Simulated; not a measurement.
## Charge state +2 of H_O in AlPO4 (P3_121)

One charge state (+2) of a hydrogen on a lattice site in AlPO4 (P3_121), run in a cell of 72 host atoms with 1 O taken out and 1 H put in.

Main program and level: unnamed code; plane-wave PAW DFT, PBEsol; relaxation and single points of a defect supercell at fixed charge in a uniform background.

## 1. The starting structure

The cell holds 72 atoms: 12 Al, 12 P, 47 O and 1 H. Its edges and angles: a = 9.958 Å, b = 9.958 Å, c = 11.022 Å, α = 90.0°, β = 90.0°, γ = 120.0°. It derives from AlPO4 (space group P3_121). Nearest the centre at fractional (0.293, 0.421, 0.450): H8 at 0.00 Å, P6 at 1.54 Å, Al19 at 1.75 Å, O10 at 2.48 Å, O13 at 2.50 Å, O18 at 2.53 Å, O31 at 2.81 Å, O16 at 2.85 Å. The cell carries charge +2.

Screening for the image-charge correction: ε∞ = (2.41, 2.41, 2.45), ε0 = 4.71, from a response run on this crystal (DFPT, PBEsol) at that run's own cell.

The cell's shortest repeat is 10.0 Å.

The total moment is held at 1 μB.

## 2. Relaxing the atoms, PBEsol

Each atom starts 0.05 Å or so off its site in a random direction. Forces are taken at one point at (¼, ¼, ¼). The cell holds 2 electrons fewer than the neutral one, with a uniform background that keeps it neutral on the whole. The electron count is odd, so at least one spin is unpaired; this run locks the moment at 1 μB.

A first try with fixed occupations did not converge (118 cycles in all, 2.1 min). This run has a Fermi–Dirac width of 0.01 eV.

File qp2_M1.relax_smeared/input.yaml:

```yaml
crystal:
  lattice:
    - [9.957685, 6.0e-08, 0.0]
    - [-4.97884255, 8.62360814, 0.0]
    - [0.0, 0.0, 11.02217119]
  atoms:
    - { symbol: Al, position: [0.23358586, 0.0, 0.33333333] }
    - { symbol: Al, position: [0.0, 0.23358586, 0.66666667] }
    - { symbol: Al, position: [0.26641414, 0.26641414, 0.0] }
    - { symbol: P, position: [0.23366027, 0.0, 0.83333333] }
    - { symbol: P, position: [0.0, 0.23366027, 0.16666667] }
    - { symbol: P, position: [0.26633973, 0.26633973, 0.5] }
    - { symbol: O, position: [0.12864731, 0.20722959, 0.11620082] }
    - { symbol: H, position: [0.29277041, 0.42141772, 0.44953416] }
    - { symbol: O, position: [0.07858228, 0.37135269, 0.78286749] }
    - { symbol: O, position: [0.42141772, 0.29277041, 0.55046584] }
    - { symbol: O, position: [0.37135269, 0.07858228, 0.21713251] }
    - { symbol: O, position: [0.20722959, 0.12864731, 0.88379918] }
    - { symbol: O, position: [0.20768201, 0.14553231, 0.3975139] }
    - { symbol: O, position: [0.35446769, 0.0621497, 0.73084723] }
    - { symbol: O, position: [0.4378503, 0.29231799, 0.06418056] }
    - { symbol: O, position: [0.0621497, 0.35446769, 0.26915277] }
    - { symbol: O, position: [0.29231799, 0.4378503, 0.93581944] }
    - { symbol: O, position: [0.14553231, 0.20768201, 0.6024861] }
    - { symbol: Al, position: [0.23358586, 0.5, 0.33333333] }
    - { symbol: Al, position: [0.0, 0.73358586, 0.66666667] }
    - { symbol: Al, position: [0.26641414, 0.76641414, 0.0] }
    - { symbol: P, position: [0.23366027, 0.5, 0.83333333] }
    - { symbol: P, position: [0.0, 0.73366027, 0.16666667] }
    - { symbol: P, position: [0.26633973, 0.76633973, 0.5] }
    - { symbol: O, position: [0.12864731, 0.70722959, 0.11620082] }
    - { symbol: O, position: [0.29277041, 0.92141772, 0.44953416] }
    - { symbol: O, position: [0.07858228, 0.87135269, 0.78286749] }
    - { symbol: O, position: [0.42141772, 0.79277041, 0.55046584] }
    - { symbol: O, position: [0.37135269, 0.57858228, 0.21713251] }
    - { symbol: O, position: [0.20722959, 0.62864731, 0.88379918] }
    - { symbol: O, position: [0.20768201, 0.64553231, 0.3975139] }
    - { symbol: O, position: [0.35446769, 0.5621497, 0.73084723] }
    - { symbol: O, position: [0.4378503, 0.79231799, 0.06418056] }
    - { symbol: O, position: [0.0621497, 0.85446769, 0.26915277] }
    - { symbol: O, position: [0.29231799, 0.9378503, 0.93581944] }
    - { symbol: O, position: [0.14553231, 0.70768201, 0.6024861] }
    - { symbol: Al, position: [0.73358586, 0.0, 0.33333333] }
    - { symbol: Al, position: [0.5, 0.23358586, 0.66666667] }
    - { symbol: Al, position: [0.76641414, 0.26641414, 0.0] }
    - { symbol: P, position: [0.73366027, 0.0, 0.83333333] }
    - { symbol: P, position: [0.5, 0.23366027, 0.16666667] }
    - { symbol: P, position: [0.76633973, 0.26633973, 0.5] }
    - { symbol: O, position: [0.62864731, 0.20722959, 0.11620082] }
    - { symbol: O, position: [0.79277041, 0.42141772, 0.44953416] }
    - { symbol: O, position: [0.57858228, 0.37135269, 0.78286749] }
    - { symbol: O, position: [0.92141772, 0.29277041, 0.55046584] }
    - { symbol: O, position: [0.87135269, 0.07858228, 0.21713251] }
    - { symbol: O, position: [0.70722959, 0.12864731, 0.88379918] }
    - { symbol: O, position: [0.70768201, 0.14553231, 0.3975139] }
    - { symbol: O, position: [0.85446769, 0.0621497, 0.73084723] }
    - { symbol: O, position: [0.9378503, 0.29231799, 0.06418056] }
    - { symbol: O, position: [0.5621497, 0.35446769, 0.26915277] }
    - { symbol: O, position: [0.79231799, 0.4378503, 0.93581944] }
    - { symbol: O, position: [0.64553231, 0.20768201, 0.6024861] }
    - { symbol: Al, position: [0.73358586, 0.5, 0.33333333] }
    - { symbol: Al, position: [0.5, 0.73358586, 0.66666667] }
    - { symbol: Al, position: [0.76641414, 0.76641414, 0.0] }
    - { symbol: P, position: [0.73366027, 0.5, 0.83333333] }
    - { symbol: P, position: [0.5, 0.73366027, 0.16666667] }
    - { symbol: P, position: [0.76633973, 0.76633973, 0.5] }
    - { symbol: O, position: [0.62864731, 0.70722959, 0.11620082] }
    - { symbol: O, position: [0.79277041, 0.92141772, 0.44953416] }
    - { symbol: O, position: [0.57858228, 0.87135269, 0.78286749] }
    - { symbol: O, position: [0.92141772, 0.79277041, 0.55046584] }
    - { symbol: O, position: [0.87135269, 0.57858228, 0.21713251] }
    - { symbol: O, position: [0.70722959, 0.62864731, 0.88379918] }
    - { symbol: O, position: [0.70768201, 0.64553231, 0.3975139] }
    - { symbol: O, position: [0.85446769, 0.5621497, 0.73084723] }
    - { symbol: O, position: [0.9378503, 0.79231799, 0.06418056] }
    - { symbol: O, position: [0.5621497, 0.85446769, 0.26915277] }
    - { symbol: O, position: [0.79231799, 0.9378503, 0.93581944] }
    - { symbol: O, position: [0.64553231, 0.70768201, 0.6024861] }
  host:
    repeats: [2, 2, 1]
    atoms:
      - { symbol: Al, position: [0.46717172, 0.0, 0.33333333] }
      - { symbol: Al, position: [0.0, 0.46717172, 0.66666667] }
      # ... 16 more atoms of the perfect host
total_charge: 2
basis:
  ecutwfc: 420
  xc_grid: 2
hamiltonian:
  xc: pbesol
kpoints:
  mp_grid: { grid: [1, 1, 1], shift: [0.25, 0.25, 0.25] }
magnetization:
  spin_polarized: true
  initial_magnetization: 1
  spin_locking: { lock_magnetization: hard }
scf:
  occupations: { method: fermi_dirac, width: 0.01 }
  max_iter: 80
output:
  forces: true
  charged_corrections:
    epsilon: [2.41, 2.41, 2.45]
    static_epsilon: 4.71
    defect_position: [0.29277, 0.421418, 0.449534]
relax:
  f_tol: 0.02
  max_steps: 80
  random_displacement: { amplitude: 0.05, seed: 3591 }
checkpoint:
  write: "../qp2_M1.relax_smeared.run"
  compress: false
  write_wavefunctions: true
  write_every: 100000
```

Launch:

```sh
dft run input.yaml --threads 4 --pin off --max-ram 7536MiB --backend cpu --events-out ev --progress --plain --runs-dir out
```

Numbers of over 12 decimals in the logs are rounded to 6 here.

Output:

```text
[... repeated set-up lines and file paths are left out, and long positions are rounded to six places ...]
Engine: dft, x86_64-unknown-linux-gnu
Pseudopotentials: kind: paw
Pseudopotential: Al, paw, valence charge 3, recommended cutoff 420 eV (normal), Al.paw
Pseudopotential: P, paw, valence charge 5, recommended cutoff 420 eV (normal), P.paw
Pseudopotential: O, paw, valence charge 6, recommended cutoff 420 eV (normal), O.paw
Pseudopotential: H, paw, valence charge 1, recommended cutoff 420 eV (normal), H.paw
Functional definition: PBEsol
  exchange = pbesol_x
  correlation = pbesol_c
Crystal: 72 atoms, lattice volume = 946.487 Å³
Basis set: ecut = 420 eV, 18493 PW (Γ), exchange–correlation on 144×144×150 points (8 copies of the dense FFT grid, shifted against one another)
Bands: 261, of which v1, the nominal top of the filled ones, is band 189 counted from 1 (188 counted from 0)
Symmetry: 1 space group operations
k-points: 1
Non-local potential: Al, projectors of the file, l = 0: 2, l = 1: 2, l = 2: 1
Non-local potential: P, projectors of the file, l = 0: 2, l = 1: 2, l = 2: 2
Non-local potential: O, projectors of the file, l = 0: 2, l = 1: 2, l = 2: 1
Non-local potential: H, projectors of the file, l = 0: 2, l = 1: 1
PAW form: soft (Blöchl's): semilocal exchange-correlation on the pseudo side does not see the compensation charge
PAW frozen core: Al, regenerated for the run's functional, and the local potential with it (the file was generated under x = pbe(κ = 0.804, μ = 0.219515), c = pbe(β = 0.066725))
PAW frozen core: P, regenerated for the run's functional, and the local potential with it (the file was generated under x = pbe(κ = 0.804, μ = 0.219515), c = pbe(β = 0.066725))
PAW frozen core: O, regenerated for the run's functional, and the local potential with it (the file was generated under x = pbe(κ = 0.804, μ = 0.219515), c = pbe(β = 0.066725))
PAW one-centre angular grid: Al, 110 points (default); XC on 64 Gauss nodes
PAW one-centre angular grid: P, 110 points (default); XC on 64 Gauss nodes
PAW one-centre angular grid: O, 110 points (default); XC on 64 Gauss nodes
PAW one-centre angular grid: H, 110 points (default); XC on 64 Gauss nodes
Initial density: superposition of atomic densities (chi_scale 0.1, normalization cell, long waves kept (reshape's long-wave potential 0.26 eV rms))
Starting moments: Σ|m| = 1 μB on 72 of 72 sites
Initial wavefunctions: pseudopotential atomic-orbital guess
Functional: x = pbesol(κ = 0.804, μ = 0.123457), c = pbesol(β = 0.046)
SCF iter   1: F=—  HF=-41661.744982 eV  |F-HF|=—  |Δ(HF+E_count)|=         —  Δρ=6.39e-2 (↑6.34e-2 ↓6.39e-2)  dr2=1.38e2  dr2_m=4.80e-1  M=1.000 μB ∫|m|=1.036 μB  β_m=0.30  ethr=3.10e-3  ⟨swp⟩=6.0  Hψ=2376  notcnv=0  defer=116
preconditioner: auto → Resta (q_TF=auto, 2.340 Å⁻¹)  ε∞=2.8  [insulator: Δε(μ)=0.178 eV  Ē_g=17.568 eV  σ=0.010 eV  W_gap=1.00  n_scr=212 (ndim 8)  ℏωp=23.4 eV  f_vac=0.011  D(μ)=0.03/eV (n_scr^D=0)  ε∞_Penn≈2.8]
spin=Collinear: Resta preconditioning applied to the charge; magnetization (m = ρ↑ − ρ↓) channel mixes plain (no charge-response kernel on spin).
SCF iter   2: F=—  HF=-41628.449326 eV  |F-HF|=—  |Δ(HF+E_count)|=    3.33e1  Δρ=2.97e-2 (↑2.89e-2 ↓2.97e-2)  dr2=2.96e1  dr2_m=1.35e-1  M=1.000 μB ∫|m|=1.061 μB  β_m=0.40  ethr=3.10e-3  ⟨swp⟩=3.0  Hψ=994  notcnv=0  defer=136
SCF iter   3: F=—  HF=-41621.554730 eV  |F-HF|=—  |Δ(HF+E_count)|=    6.89e0  Δρ=1.73e-2 (↑1.39e-2 ↓1.73e-2)  dr2=5.08e0  dr2_m=1.83e-1  M=1.000 μB ∫|m|=1.096 μB  β_m=0.46  ethr=3.10e-3  ⟨swp⟩=3.0  Hψ=780  notcnv=0  defer=136
SCF iter   4: F=—  HF=-41621.129394 eV  |F-HF|=—  |Δ(HF+E_count)|=   4.25e-1  Δρ=1.03e-2 (↑7.81e-3 ↓1.03e-2)  dr2=2.42e0  dr2_m=7.58e-2  M=1.000 μB ∫|m|=1.097 μB  β_m=0.55  ethr=1.35e-3  ⟨swp⟩=1.5  Hψ=603  notcnv=0  defer=136
SCF iter   5: F=—  HF=-41621.059101 eV  |F-HF|=—  |Δ(HF+E_count)|=   7.03e-2  Δρ=8.24e-3 (↑2.30e-3 ↓8.24e-3)  dr2=1.38e0  dr2_m=1.08e-1  M=1.000 μB ∫|m|=1.128 μB  β_m=0.46  ethr=6.43e-4  ⟨swp⟩=2.5  Hψ=681  notcnv=0  defer=136
SCF iter   6: F=—  HF=-41621.006792 eV  |F-HF|=—  |Δ(HF+E_count)|=   5.23e-2  Δρ=2.34e-3 (↑1.43e-3 ↓2.34e-3)  dr2=1.63e-1  dr2_m=8.69e-3  M=1.000 μB ∫|m|=1.101 μB  β_m=0.62  ethr=3.66e-4  ⟨swp⟩=2.0  Hψ=398  notcnv=0  defer=136
SCF iter   7: F=—  HF=-41621.084591 eV  |F-HF|=—  |Δ(HF+E_count)|=   7.78e-2  Δρ=5.55e-3 (↑1.04e-3 ↓5.55e-3)  dr2=4.08e-1  dr2_m=6.34e-2  M=1.000 μB ∫|m|=1.119 μB  β_m=0.58  ethr=4.34e-5  ⟨swp⟩=3.5  Hψ=730  notcnv=0  defer=136  recentre
SCF iter   8: F=—  HF=-41621.106611 eV  |F-HF|=—  |Δ(HF+E_count)|=   2.20e-2  Δρ=4.55e-3 (↑6.31e-4 ↓4.55e-3)  dr2=3.43e-1  dr2_m=3.88e-2  M=1.000 μB ∫|m|=1.112 μB  β_m=0.48  ethr=4.34e-5  ⟨swp⟩=3.0  Hψ=843  notcnv=0  defer=136
SCF iter   9: F=—  HF=-41621.097930 eV  |F-HF|=—  |Δ(HF+E_count)|=   8.68e-3  Δρ=2.20e-3 (↑4.02e-4 ↓2.20e-3)  dr2=8.57e-2  dr2_m=8.76e-3  M=1.000 μB ∫|m|=1.105 μB  β_m=0.43  ethr=4.34e-5  ⟨swp⟩=3.0  Hψ=397  notcnv=0  defer=136
SCF iter  10: F=—  HF=-41621.099140 eV  |F-HF|=—  |Δ(HF+E_count)|=   1.21e-3  Δρ=2.08e-3 (↑2.42e-4 ↓2.08e-3)  dr2=5.82e-2  dr2_m=9.41e-3  M=1.000 μB ∫|m|=1.106 μB  β_m=0.46  ethr=2.27e-5  ⟨swp⟩=2.5  Hψ=396  notcnv=0  defer=136
[...]
relax step  12: F+E_penalty+E_count = -41625.73652135 eV  Δ(F+E_penalty+E_count) = -1.155e-1 eV  max|allowed force component| = 3.345e-1 eV/Å  Δτ_max = 0.0942 Å  (18 SCF iters, accepted)
relax step  13: F+E_penalty+E_count = -41625.77846656 eV  Δ(F+E_penalty+E_count) = -4.195e-2 eV  max|allowed force component| = 2.048e-1 eV/Å  Δτ_max = 0.1000 Å  (14 SCF iters, dr2 threshold 1.00e-5 eV, accepted)
relax step  14: F+E_penalty+E_count = -41625.78106403 eV  Δ(F+E_penalty+E_count) = -2.597e-3 eV  max|allowed force component| = 3.661e-1 eV/Å  Δτ_max = 0.1500 Å  (14 SCF iters, dr2 threshold 3.77e-6 eV, accepted)
relax step  15: F+E_penalty+E_count = -41625.79295262 eV  Δ(F+E_penalty+E_count) = -1.189e-2 eV  max|allowed force component| = 9.462e-2 eV/Å  Δτ_max = 0.0929 Å  (11 SCF iters, dr2 threshold 5.02e-5 eV, accepted)
relax step  16: F+E_penalty+E_count = -41625.79609828 eV  Δ(F+E_penalty+E_count) = -3.146e-3 eV  max|allowed force component| = 2.969e-2 eV/Å  Δτ_max = 0.0353 Å  (14 SCF iters, dr2 threshold 5.98e-7 eV, accepted)
[...]
relax step  17: F+E_penalty+E_count = -41625.79656621 eV  Δ(F+E_penalty+E_count) = -4.679e-4 eV  max|allowed force component| = 1.109e-2 eV/Å  Δτ_max = 0.0121 Å  (13 SCF iters, accepted)
NSCF: frozen V_eff on 1 k-points
the band table was solved once a step of the walk had ended and its energy, with any forces and stress, was formed, with the checks that follow a solve (2465 applications of the Hamiltonian). They found nothing against the state; [...]
SCF converged after 13 iterations
Stability checked in part: among states of this total moment the steps that led to this state did not find it unstable. No probe was made; neither looks for a lower state of another moment (fixed_total_moment; see scf.lower_state_search)
Magnetization: 1.0000 μB (189.0000 up, 188.0000 down)
Absolute magnetization: 1.1017 μB (∫|ρ↑−ρ↓|, with the PAW one-centre terms)
Spin contamination: 0.0003 ħ² per cell (⟨S²⟩ above its minimum at these occupations)
Per-site moments (μB) at R_I (Å): [(4.1351496587257986e-5, 0.719303), (-0.000159062, 0.719418), (-0.000305517, 0.721150), [... 69 left out ...]
Free energy (F): -41625.796566 eV
Harris-Foulkes:  -41625.796566 eV  (|F-HF|=4.32e-9)
Internal energy: -41625.785621 eV  (E = F + TS)
E sigma→0 (E₀):  -41625.791094 eV
Entropy (-TS):   -0.010945 eV (-0.152 meV/atom)
Fermi energy:    1.923456 (↑ 4.993453, ↓ 1.923386) eV
--- Per-component energies (eV) ---
  E_band       = -1896.781678
  E_kinetic    = 9575.402591
  E_local      = -24882.979738  (includes V_loc(G=0)·N_el)
  E_nonlocal   = 2760.829792
  E_hartree    = 9002.575082
  E_xc         = -4648.870917
  E_vxc        = -5496.027707  (∫ρ·V_xc dr)
  E_paw        = -19305.103320  (= ΣΔE_a)
  E_vpaw       = -1859.274442  (= ΣTr[D̂ρ^β])
  E_aug_tail   = 0.117338  (compensation charges beyond the density's cutoff)
  E_ewald      = -14130.197801
  E_core_change = 2.441353  (= ΣΔE_core)
  E_smearing   = -0.010945  (= −TS)
  E_closure    = -0.000000  (closes the sum)
  E_deformation_potential = 22.397896  (in the stress; not in F)
  Σ components = -41625.796566   (vs F -41625.796566, Δ=0.00e0)
--- Forces (eV/Å), atoms counted from 1 ---
  atom   1  Al     0.00341597    -0.00112596    -0.00050971
  atom   2  Al    -0.00076910    -0.00181531     0.00194809
  [... 3 atoms left out ...]
  atom   6  P     -0.00521777     0.01108965    -0.00266413
  [... 1 atom left out ...]
  atom   8  H      0.00277185    -0.00409369    -0.00341767
  [... 1 atom left out ...]
  atom  10  O     -0.00509505     0.00166629    -0.00143141
  [... 2 atoms left out ...]
  atom  13  O     -0.00163253     0.00320662     0.00113154
  [... 2 atoms left out ...]
  atom  16  O      0.00003281    -0.00054197    -0.00204324
  [... 1 atom left out ...]
  atom  18  O      0.00008337    -0.00071750     0.00468611
  atom  19  Al    -0.00085255    -0.00021059     0.00270383
  [... 9 atoms left out ...]
  atom  29  O     -0.00162628     0.00197676    -0.00157468
  [... 1 atom left out ...]
  atom  31  O      0.00183039     0.00033063     0.00043197
  atom  32  O     -0.00164539     0.00179202    -0.00311546
  [... 40 atoms left out ...]
  max |Σ_I F_I| component: 2.31e-5 eV/Å
--- Charged-cell corrections in eV (Makov–Payne, q = +2.000 e, ε = 4.710) ---
  F (periodic)     = -41625.796566  (uncorrected; the corrections below are reported, never added to it)
  E_corr1          = +1.762961  (monopole, q²α_M/2εL)
  F Makov-Payne    = -41624.033605  (F + E_corr1; no measured alignment; for a localised charge, not one spread in a band: unchecked)
  no potential alignment in this run, which stands beside a crystal: run the host's input off dft write-host-input, and read the two finished runs by dft place-levels (neither reads a slab, a wire or a sheet, whose cell leaves a vacuum)
--- Band table (eV) ---
  k-point 0 ↑: bands = ["-18.7116", "-18.1707", "-18.1190", "-18.0698", [... 253 left out ...] "13.2961", "13.3599", "13.4025", "13.4584"]
  k-point 0 ↓: bands = ["-18.7103", "-18.1502", "-18.0914", "-18.0390", [... 253 left out ...] "13.3045", "13.3683", "13.4101", "13.4665"]
--- Relaxed structure (17 steps of the walk, 16 accepted, 0 SCFs on fresh bases) ---
  F+E_penalty+E_count = -41625.79656621 eV   max|allowed force component| = 1.109e-2 eV/Å
  atoms:
    - { symbol: Al, position: [0.240416, 0.011623, 0.334639] }
    - { symbol: Al, position: [-0.004257, 0.230952, 0.671819] }
    [... 3 atoms left out ...]
    - { symbol: P, position: [0.264662, 0.264177, 0.504860] }
    [... 1 atom left out ...]
    - { symbol: H, position: [0.294646, 0.409643, 0.462093] }
    [... 1 atom left out ...]
    - { symbol: O, position: [0.417831, 0.285540, 0.554621] }
    [... 2 atoms left out ...]
    - { symbol: O, position: [0.206809, 0.153852, 0.395833] }
    [... 2 atoms left out ...]
    - { symbol: O, position: [0.063923, 0.379190, 0.256306] }
    [... 1 atom left out ...]
    - { symbol: O, position: [0.141851, 0.208416, 0.604649] }
    - { symbol: Al, position: [0.189598, 0.577510, 0.253855] }
    [... 9 atoms left out ...]
    - { symbol: O, position: [0.366543, 0.603678, 0.201276] }
    [... 1 atom left out ...]
    - { symbol: O, position: [0.201867, 0.657680, 0.394248] }
    - { symbol: O, position: [0.341905, 0.559253, 0.725482] }
    [... 40 atoms left out ...]
```

It took 6.6 min on 4 threads of Intel Xeon Platinum 8223CL at 3.00GHz (Skylake/Cascade Lake), shared host; peak memory 2.8 GiB; 25 min of CPU time.

Relaxation path:

| step | energy less that of the first step (eV) | largest force component (eV/Å) |
| --- | --- | --- |
| 1 | 0.0000 | 4.6771 |
| 2 | -2.1216 | 2.8108 |
| 3 | -3.6653 | 0.7486 |
| 4 | -3.7891 | 0.6820 |
| 5 | -3.8621 | 0.5395 |
| 6 | -3.9248 | 0.2845 |
| 7 | -4.0187 | 0.3609 |
| 8 | -4.1418 | 0.6167 |
| 9 | -4.3167 | 0.9125 |
| 10 | -4.5226 | 1.1164 |
| 11 | -4.4379 | 1.7226 |
| 12 | -4.6381 | 0.3345 |
| 13 | -4.6800 | 0.2048 |
| 14 | -4.6826 | 0.3661 |
| 15 | -4.6945 | 0.0946 |
| 16 | -4.6977 | 0.0297 |
| 17 | -4.6981 | 0.0111 |

Relaxation step 11 was tried and not accepted.

The atoms that moved most (Å, from the sites as typed, ahead of the random displacement, the mean shift of all atoms taken out):

| atom | dx | dy | dz | length |
| --- | --- | --- | --- | --- |
| Al19 | -0.822 | 0.666 | -0.875 | 1.373 |
| O25 | 0.239 | -0.110 | 0.231 | 0.350 |
| O65 | 0.238 | -0.035 | 0.229 | 0.332 |
| O29 | -0.171 | 0.214 | -0.173 | 0.324 |
| O69 | 0.177 | -0.254 | 0.002 | 0.310 |
| O33 | 0.093 | 0.231 | -0.137 | 0.284 |
| O16 | -0.103 | 0.211 | -0.140 | 0.274 |
| O35 | -0.185 | -0.069 | 0.123 | 0.233 |

The largest force component ends at 0.0111 eV/Å, within the tolerance of 0.02 eV/Å. The energy fell by 4.70 eV, counted from the randomly displaced start.

Neighbours of H8 at the end:

| atom | distance (Å) |
| --- | --- |
| P6 | 1.406 |
| O13 | 2.358 |
| O10 | 2.364 |
| O18 | 2.398 |
| O31 | 3.130 |
| O16 | 3.133 |
| O32 | 3.189 |
| Al19 | 3.302 |
| O29 | 3.336 |

[end of part 1 of 2]

[Logs are printed without paths, hosts, clocks, repeated set-up lines and the standing remarks that a program may print on its own settings, such as how far it seeks lower states.]

[Hosts, paths, dates, database ids (printed as entryN), source tags and the programs' standing remarks are cut or masked in the printed files.]

[A defect's name tells the site on which it was built; relaxed atoms can leave that site.]

[For some hosts the program warned that the k-mesh of the response run may be too coarse for force constants and the static dielectric constant; such warnings are not shown here.]
